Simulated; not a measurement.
# Si_i (6-fold void) (+2) in a 108-atom cell of SiC (P6_3mc), part 2 of 2

Aim: the structure, spin and electronic states of Si_i (6-fold void) in SiC (P6_3mc) with charge +2. The model is a cell of 108 host atoms with 1 Si put in.

Plane-wave PAW DFT, r2SCAN and PBEsol; relaxation and single points of a defect supercell at fixed charge in a uniform background.

So far. Step 3 (Levels and charges at this geometry): Under r2SCAN at the first k-point of a 2×2×2 shifted mesh, the highest filled state is spread over 13 of 109 atoms, and the lowest empty one, 1.40 eV above it, is spread over 60 of 109 atoms.

## Step 4: Single point, PBEsol

Level of this step: plane-wave PAW DFT, PBEsol; single point of a charged defect supercell on the structure relaxed with r2SCAN; PAW set soft_1.

PBEsol on the same structure is run to see how far the result rests on the functional, though not on the errors that semilocal functionals share. This run also reports how far each state near the gap is spread.

Contents of qp2.pbesol/input.yaml:

```yaml
crystal:
  checkpoint: "../qp2.relax.run"
  host: checkpoint
total_charge: 2
basis:
  ecutwfc: 420
  xc_grid: 2
hamiltonian:
  xc: pbesol
  pseudopotentials: { kind: paw, paw: { folder: soft_1 }, xc_functional: pbe }
kpoints:
  mp_grid: { grid: [2, 2, 2], shift: [0.5, 0.5, 0.5] }
scf:
  occupations: { method: fermi_dirac, width: 0.01 }
  max_iter: 80
output:
  forces: true
  eigenvalues: true
  charged_corrections:
    epsilon: [7.09, 7.09, 7.35]
    static_epsilon: [10.43, 10.43, 10.95]
    defect_position: [0.111111, 0.222222, 0.437048]
  eigenstates: { localisation: true }
  populations: true
  band_densities: [{ bands: [v1, v1] }, { bands: [c1, c1] }]
  write_density: true
  write_potential: true
  volumetric_format: npy
checkpoint:
  write: "../qp2.pbesol.run"
  compress: false
  write_wavefunctions: false
  write_every: 100000
```

Started as:

```
$ dft run input.yaml --threads 4 --pin off --max-ram 15073MiB --backend cpu --events-out ev --progress --plain --runs-dir out
```

Numbers of over 12 decimals in the logs are rounded to 6 here.

Output:

```text
[...]
Crystal: 109 atoms, lattice volume = 1116.095 Å³
Basis set: ecut = 420 eV, 21747 PW (Γ), exchange–correlation on 128×128×216 points (8 copies of the dense FFT grid, shifted against one another)
Bands: 326, of which v1, the nominal top of the filled ones, is band 217 counted from 1 (216 counted from 0)
Symmetry: 1 space group operations
[...]
k-points: 4 of 8 (time reversal used)
[...]
SCF iter   1: F=—  HF=-47627.139862 eV  |F-HF|=—  |Δ(HF+E_count)|=         —  Δρ=1.36e-1  dr2=2.53e2  ethr=3.10e-3  ⟨swp⟩=6.0  Hψ=6013  notcnv=0  defer=309
[...]
SCF iter   8: F=-47546.588956 eV  HF=-47546.588956 eV  |F-HF|=1.93e-8  |Δ(HF+E_count)|=   5.38e-8  Δρ=2.43e-6  dr2=8.33e-8  ethr=2.30e-11  ⟨swp⟩=22.5  Hψ=14357  notcnv=0
SCF 1 converged in 8 iterations: F = -47546.588956 eV  dr2 = 8.33e-8
[...]
SCF converged after 8 iterations
Free energy (F): -47546.588956 eV
[...]
max |Σ_I F_I| component: 7.73e-5 eV/Å
[...]
--- Band table (eV) ---
[...]
[... further k-points left out ...]
--- Löwdin populations: 109 sites ---
  site symbol       q [e]
     0     Si      2.9851
     1     Si      2.9701
[...]
4     Si      3.0079
[...]
7      C      4.8565
[...]
10      C      4.8862
[...]
16     Si      3.0057
[...]
19      C      4.8556
[...]
22      C      4.8873
  [... 29 atoms left out ...]
    52     Si      3.0083
  [... 2 atoms left out ...]
    55      C      4.8567
  [... 26 atoms left out ...]
    82      C      4.8874
  [... 25 atoms left out ...]
   108     Si      3.2652
  spilling = 0.010091 (of n_electrons = 434.000000)
--- Band densities, each state counted as filled ---
  window                                       electrons  max residual (eV)  cut levels
  bands: [v1, v1]                               2.000000             2.1e-9           0
  bands: [c1, c1]                               2.000000             4.5e-4           0
[key lines of the parts left out:]
Fermi energy:    11.041090 eV
```

Wall time 2.2 min (4 threads of Arm Neoverse V2, shared host); peak memory 6.1 GiB.

Under PBEsol at a 2×2×2 shifted mesh the largest force component on this structure is 0.21 eV/Å, so it isn't at rest in these settings.

Under PBEsol at the first k-point of a 2×2×2 shifted mesh, the highest filled state is spread over 14 of 109 atoms, and the lowest empty one, 1.12 eV above it, is spread over 62 of 109 atoms.

Smooth density of the highest filled band in the ac plane at fractional y = 0.222, through the centre, with atoms of Si and C within 0.45 Å of it.

Ten steps, logarithmic in the rise over the least value, from '_' (0.00 Å⁻³) to '@' (0.26 Å⁻³), each cell a mean:
```
____________________________________________________
____________________________________________________
____________________________________________________
____________________________________________________
____________________________________________________
____________________________________________________
____....____________..__________________....________
__..::::..__________......______________......______
____________________________________________________
..________......________________________________....
::__....__..--==--..__________________________::----
--++******--::--==--..____....______..____..::--==::
**%%@@@@@@##==..::--::..________________....::--..::
**##%%%%%%**--..::::..____________________..::::..::
..::------::..::::..________________________..::::..
................__________________________________..
__..........________________________________________
____________________________________________________
____________________________________________________
____________________________________________________
____________________________________________________
____________________________________________________
____________________________________________________
____________________________________________________
```
Columns run along a (9.2 Å), rows up along c (15.1 Å). Atoms in or near the plane, at fractional coordinates: Si at (0.11, 0.83), Si at (0.11, 0.16), C at (0.11, 0.71), C at (0.11, 0.04), Si at (0.45, 0.83), Si at (0.45, 0.16), C at (0.45, 0.71), C at (0.44, 0.04), Si at (0.78, 0.83), Si at (0.78, 0.16), C at (0.78, 0.71), C at (0.78, 0.04), Si at (0.11, 0.41).

From the caveats of place-levels on the r2SCAN run of this state at a 2×2×2 shifted mesh, each cut to its opening words:

- charge +2: it parts from the run at its places by a charge that spreads by about 3.1 Å along one vector (1.4 Å or more is wide), by its potential at epsilon [7.09, 7.09, [...]
- charge +2: its sublattices stand up to 0.0450 Å off the host's, which by the two runs' forces adds about +0.01 eV to its energy against the host's, and moves the band [...]

## Step 5: What came out

| Property | Result |
| --- | --- |
| charge | +2 |
| total moment | none, the run has no spin polarisation |
| energy gained in the first finished relaxation of this state as set up | 7.46 eV, from the start as set up |
| largest displacement from the places given at the start (r2SCAN) | 0.36 Å |
| neighbours of Si109 (r2SCAN) | C 1.87, C 1.87, C 1.87, Si 2.31, Si 2.31, Si 2.31, Si 2.36, Si 2.36, Si 2.36 Å |
| highest filled state at the first k-point (r2SCAN, 2×2×2 shifted mesh) | spread over 13 of 109 atoms |
| lowest empty state at the first k-point (r2SCAN, 2×2×2 shifted mesh) | 1.40 eV above it, spread over 60 of 109 atoms |
| highest filled state at the first k-point (PBEsol, 2×2×2 shifted mesh) | spread over 14 of 109 atoms |
| lowest empty state at the first k-point (PBEsol, 2×2×2 shifted mesh) | 1.12 eV above it, spread over 62 of 109 atoms |

**Reading.** At charge +2 the cell relaxes by 7.46 eV from its start (a figure that depends in part on that start) in its first finished relaxation; after the last one (r2SCAN) atoms stand up to 0.36 Å from the places given at the start; at the first k-point (r2SCAN, 2×2×2 shifted mesh) the highest filled state is spread over 13 of 109 atoms and the lowest empty one lies 1.40 eV above it. place-levels (r2SCAN) holds charge +2 at 0 μB, and puts (+3/+2) at 0.46 eV and (+2/+1) at 2.00 eV above the valence top, with a gap of 2.37 eV. The energy fell by 7.457 eV from the randomly displaced start; against the sites as typed, Si109 ends farthest off, by 0.36 Å, once the mean shift is taken out. Under r2SCAN at a 2×2×2 shifted mesh the largest force component on this structure is 0.18 eV/Å, so it isn't at rest in these settings. Against a neutral run at the same places, place-levels reads the difference in charge as wide (3.09 Å where it is widest against the cell, wide from 1.39 Å); the carrier so read can be that of either run. Keep in mind (r2SCAN results): r2SCAN makes the gap too small and tends to spread out bound carriers; force components of up to 0.18 eV/Å remain in a run at the final settings.

[Logs are printed without paths, hosts, clocks, repeated set-up lines and the standing remarks that a program may print on its own settings, such as how far it seeks lower states.]

[Hosts, paths, dates, database ids (printed as entryN), source tags and the programs' standing remarks are cut or masked in the printed files.]

[A defect's name tells the site on which it was built; relaxed atoms can leave that site.]

[For some hosts the program warned that the k-mesh of the response run may be too coarse for force constants and the static dielectric constant; such warnings are not shown here.]
